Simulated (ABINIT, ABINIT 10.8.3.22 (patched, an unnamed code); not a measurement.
**Diamond (Fd-3m, 2 atoms a cell): G0W0 with ABINIT, start to end**

Aim: the G0W0 gap of Diamond (Fd-3m, 2 atoms a cell) on LDA, step by step.

Program: ABINIT 10.8.3.22 (patched build). Level of theory: LDA and many-body steps on it, plane waves. Results are calculated unless marked as measured.

**The experiments to reproduce.**

- Gap 5.47 eV: experimental band gap used as input; bulk crystal (quoted in “Enhanced Electron Emission Performance and Air‐Surface Stability in ScO‐Terminated Diamond for Thermionic Energy Converters”, 2024, pmc:11600692).

- Gap 5.5 eV: band gap, experimental literature value; bulk crystal (quoted in “Fermi level pinning by defects can explain the large reported carbon 1s binding energy variations in diamond”, 2019, arxiv:1902.02958).

**1. Set-up**

The structure is cubic, space group Fd-3m (No. 227). The conventional cell has a = 3.567 Å, b = 3.567 Å, c = 3.567 Å, α = 90.00°, β = 90.00°, γ = 90.00°. C has 4 C at 1.54 Å nearest.

Coordinates:

```cif
data_structure
_symmetry_space_group_name_H-M 'Fd-3m:1'
_symmetry_Int_Tables_number 227
_cell_length_a 3.5667
_cell_length_b 3.5667
_cell_length_c 3.5667
_cell_angle_alpha 90.000
_cell_angle_beta 90.000
_cell_angle_gamma 90.000
_cell_volume 45.37
loop_
_atom_site_label
_atom_site_type_symbol
_atom_site_symmetry_multiplicity
_atom_site_Wyckoff_symbol
_atom_site_fract_x
_atom_site_fract_y
_atom_site_fract_z
_atom_site_occupancy
C1 C 8 b 0.00000 0.00000 0.50000 1
```

The cell and positions come from the Crystallography Open Database and are kept as given unless a step says otherwise.

**2. Ground state**

This step: ABINIT 10.8.3.22 (patched build); DFT, LDA, plane waves, norm-conserving pseudopotentials.

The ground-state density comes first.

File run.abi:

```
acell 3*1.0 Angstrom
rprim 
  -0.000000000000 1.783370000000 1.783370000000
  1.783370000000 -0.000000000000 1.783370000000
  1.783370000000 1.783370000000 0.000000000000
ntypat 1
znucl 6
natom 2
typat 1 1
xred 
  -0.000000000000 0.000000000000 0.000000000000
  0.250000000000 0.250000000000 0.250000000000
pp_dirpath "pseudos"
pseudos "C.upf"
ecut 37
ngkpt 10 10 10
nshiftk 1
shiftk 0 0 0
kptopt 1
chksymbreak 0
nband 9
occopt 1
tolvrs 1e-10
nstep 60
prtwf 0
optforces 0
optstress 0
indata_prefix "in"
outdata_prefix "out"
tmpdata_prefix "tmp"
```

Command:

```console
> abinit run.abi > log
```

Numbers of over 12 decimals in the logs are rounded to 6 here.

The log of the run:

```text
.Version 10.8.3.22 of ABINIT. v10.8.2 released Aug 2026.

 Symmetries : space group Fd -3 m (#227); Bravais cF (face-center cubic)
================================================================================
 Values of the parameters that define the memory need of the present run
     intxc =       0    ionmov =       0      iscf =       7    lmnmax =       4
     lnmax =       4     mgfft =      30  mpssoang =       2    mqgrid =    3001
     natom =       2  nloc_mem =       1    nspden =       1   nspinor =       1
    nsppol =       1      nsym =      48    n1xccc =    2501    ntypat =       1
    occopt =       1   xclevel =       1
-    mband =           9        mffmem =           1         mkmem =          47
       mpw =         845          nfft =       27000          nkpt =          47
================================================================================
  Rough estimation (10% accuracy) of disk space for files :
================================================================================

--------------------------------------------------------------------------------
------------- Echo of variables that govern the present computation ------------
--------------------------------------------------------------------------------
 -outvars: echo values of preprocessed input variables --------
            acell      1.8897261259E+00  1.8897261259E+00  1.8897261259E+00 Bohr

      chksymbreak           0
             ecut      3.70000000E+01 Hartree
-          fftalg         112

              ixc       -1012
              kpt      0.00000000E+00  0.00000000E+00  0.00000000E+00
                       1.00000000E-01  0.00000000E+00  0.00000000E+00
                       2.00000000E-01  0.00000000E+00  0.00000000E+00
                       3.00000000E-01  0.00000000E+00  0.00000000E+00
                       4.00000000E-01  0.00000000E+00  0.00000000E+00
                       5.00000000E-01  0.00000000E+00  0.00000000E+00
                       1.00000000E-01  1.00000000E-01  0.00000000E+00
                       2.00000000E-01  1.00000000E-01  0.00000000E+00
                       3.00000000E-01  1.00000000E-01  0.00000000E+00
   [... 36 further rows ...]
                      -3.00000000E-01  4.00000000E-01  2.00000000E-01
                      -3.00000000E-01  5.00000000E-01  2.00000000E-01
         kptrlatt       10    0    0      0   10    0      0    0   10
          kptrlen      4.76601409E+01
P           mkmem          47
            natom           2
            nband           9
            ngfft          30      30      30
             nkpt          47
            nstep          60
             nsym          48
           ntypat           1
              occ      2.000000  2.000000  2.000000  2.000000  0.000000  0.000000
[...]
optforces           0
        optstress           0
            prtwf           0
            rprim     -0.0000000000E+00  1.7833700000E+00  1.7833700000E+00
[...]
spgroup         227

           tolvrs      1.00000000E-10

             xred      0.0000000000E+00  0.0000000000E+00  0.0000000000E+00
[...]
znucl        6.00000

================================================================================

 chkinp: Checking input parameters for consistency.

================================================================================
== DATASET  1 ==================================================================
-   mpi_nproc: 1, omp_nthreads: -1 (-1 if OMP is not activated)

--- !DatasetInfo
iteration_state: {dtset: 1, }
dimensions: {natom: 2, nkpt: 47, mband: 9, nsppol: 1, nspinor: 1, nspden: 1, mpw: 845, }
cutoff_energies: {ecut:  37.0, pawecutdg:  -1.0, }
electrons: {nelect:   8.00000000E+00, charge:   0.00000000E+00, occopt:   1.00000000E+00, tsmear:   1.00000000E-02, }

 Real(R)+Recip(G) space primitive vectors, cartesian coordinates (Bohr,Bohr^-1):
 R(1)=  0.0000000  3.3700809  3.3700809  G(1)= -0.1483644  0.1483644  0.1483644
 R(2)=  3.3700809  0.0000000  3.3700809  G(2)=  0.1483644 -0.1483644  0.1483644
 R(3)=  3.3700809  3.3700809  0.0000000  G(3)=  0.1483644  0.1483644 -0.1483644
 Unit cell volume ucvol=  7.6551017E+01 bohr^3
 Angles (23,13,12)=  6.00000000E+01  6.00000000E+01  6.00000000E+01 degrees

 getcut: wavevector=  0.0000  0.0000  0.0000  ngfft=  30  30  30
         ecut(hartree)=     37.000   => boxcut(ratio)=   2.30135

 getcut : COMMENT -
  Note that boxcut > 2.2 ; recall that boxcut=Gcut(box)/Gcut(sphere) = 2
  is sufficient for exact treatment of convolution.
  Such a large boxcut is a waste : you could raise ecut
  e.g. ecut=   48.989798 Hartrees makes boxcut=2

--- Pseudopotential description ------------------------------------------------
- C Generated using ONCVPSP code by D. R. Hamann
-  6.00000   4.00000  180309                  znucl, zion, pspdat
12 -1012 1 -1 1234                            pspcod,pspxc,lmax,lloc,mmax
     nproj     2     2
  pspatm : epsatm=    4.35103003
         --- l  ekb(1:nproj) -->
[...]
1   -4.185684   -0.892924
 pspatm: atomic psp has been read  and splines computed

   6.96164805E+01                                ecore*ucvol(ha*bohr**3)
--------------------------------------------------------------------------------

_setup2: Arith. and geom. avg. npw (full set) are     822.485     822.457

================================================================================

--- !BeginCycle
iteration_state: {dtset: 1, }
solver: {iscf: 7, nstep: 60, nline: 4, wfoptalg: 0, }
tolerances: {tolvrs: 1.00E-10, }

     iter   Etot(hartree)      deltaE(h)  residm     vres2
 ETOT  1  -12.045968769782    -1.205E+01 1.523E-01 7.209E+01
 ETOT  2  -12.063805947232    -1.784E-02 6.665E-03 2.061E-01
 ETOT  3  -12.063825716639    -1.977E-05 3.224E-03 6.572E-03
 ETOT  4  -12.063826148751    -4.321E-07 1.602E-03 5.775E-06
 ETOT  5  -12.063826149108    -3.574E-10 1.268E-03 5.807E-09
 ETOT  6  -12.063826149108     1.013E-13 1.212E-03 4.572E-11

 At SCF step    6       vres2   =  4.57E-11 < tolvrs=  1.00E-10 =>converged.

--- !ResultsGS
iteration_state: {dtset: 1, }
comment   : Summary of ground state results
lattice_vectors:
- [ -0.0000000,   3.3700809,   3.3700809, ]
- [  3.3700809,  -0.0000000,   3.3700809, ]
- [  3.3700809,   3.3700809,   0.0000000, ]
lattice_lengths: [   4.76601,    4.76601,    4.76601, ]
lattice_angles: [ 60.000,  60.000,  60.000, ] # degrees, (23, 13, 12)
lattice_volume:   7.6551017E+01
convergence: {deltae:  1.013E-13, res2:  4.572E-11, residm:  1.212E-03, diffor:  0.000E+00, }
etotal    :  -1.20638261E+01
entropy   :   0.00000000E+00
fermie    :   3.68790911E-01
cartesian_stress_tensor: null
pressure_GPa: null
xred      :
- [  0.0000E+00,   0.0000E+00,   0.0000E+00,  C]
- [  2.5000E-01,   2.5000E-01,   2.5000E-01,  C]
cartesian_forces: null
force_length_stats: {min: null, max: null, mean: null, }

 Integrated electronic density in atomic spheres:
 ------------------------------------------------
 Atom  Sphere_radius  Integrated_density
    1        2.00000          4.69161343
    2        2.00000          4.65376417
================================================================================

 ----iterations are completed or convergence reached----

 Mean square residual over all n,k,spin=   61.993E-07; max=  12.116E-04
 reduced coordinates (array xred) for    2 atoms
       0.000000000000      0.000000000000      0.000000000000
       0.250000000000      0.250000000000      0.250000000000
 rms dE/dt=  0.0000E+00; max dE/dt=  0.0000E+00; dE/dt below (all hartree)
    1       0.000000000000      0.000000000000      0.000000000000
    2       0.000000000000      0.000000000000      0.000000000000

 cartesian coordinates (angstrom) at end:
    1      0.000000     0.000000     0.000000
    2      0.891685     0.891685     0.891685
 length scales=  1.889726125908  1.889726125908  1.889726125908 bohr
              =  1.000000000000  1.000000000000  1.000000000000 angstroms
 prteigrs : about to open file out_EIG
 Fermi (or HOMO) energy (hartree) =   0.36879   Average Vxc (hartree)=  -0.50413
 Eigenvalues (hartree) for nkpt=  47  k points:
 kpt#   1, nband=  9, wtk=  0.00100, kpt=  0.0000  0.0000  0.0000 (reduced coord)
  -0.41574    0.36879    0.36879    0.36879    0.57315    0.57315    0.57315    0.86555
   1.06680
 prteigrs : prtvol=0 or 1, do not print more k-points.

--- !EnergyTerms
iteration_state     : {dtset: 1, }
comment             : Components of total free energy in Hartree
kinetic             :  8.52275355347911E+00
hartree             :  9.56771026470832E-01
xc                  : -4.33221440732825E+00
Ewald energy        : -1.27873442426994E+01
psp_core            :  9.09412870299240E-01
local_psp           : -4.68051972096022E+00
non_local_psp       : -6.52685228369419E-01
total_energy        : -1.20638261491081E+01
total_energy_eV     : -3.28273432947746E+02
band_energy         :  3.27132636195772E-01

== END DATASET(S) ==============================================================
================================================================================

 -outvars: echo values of variables after computation  --------
           etotal     -1.2063826149E+01
            nband           9
             nkpt          47
          spgroup         227
 [... the other variables as echoed above ...]

 Calculation completed.
```

It took 7.5 s on 1 MPI rank of Arm Neoverse V1, shared host; peak memory 0.06 GiB.

This step gave:

| Property | Result |
| --- | --- |
| total energy | -328.2734 eV |
| gap | 4.179 eV |
| k of the valence top | 0, 0, 0 |
| k of the conduction bottom | 0.4, 0.4, 0 |
| least direct gap | 5.561 eV |

The gap is indirect, with the least direct gap 1.38 eV higher.

(Continued in part 2 of 3.)

[Paths, hosts, dates, memory and timing lines, banners, echoed tables and standing remarks are left out of the program output.]

[Logs are printed without paths, hosts, clocks, repeated set-up lines and the standing remarks that a program may print on its own settings, such as how far it seeks lower states.]

[Runs of the session that timed out or met a known fault of the program may be left out.]

[Hosts, paths, dates, database ids (printed as entryN), source tags and the programs' standing remarks are cut or masked in the printed files.]

[G0W0 gaps are taken among the corrected bands and points alone; a level outside them can change the order at an edge.]

[Where the unnamed code stands beside ABINIT at settings called matched, ABINIT's density can come from a denser mesh and the files from another edition; pairs whose starting gaps differed by over 0.03 eV were left out, so agreement reads better than it is.]
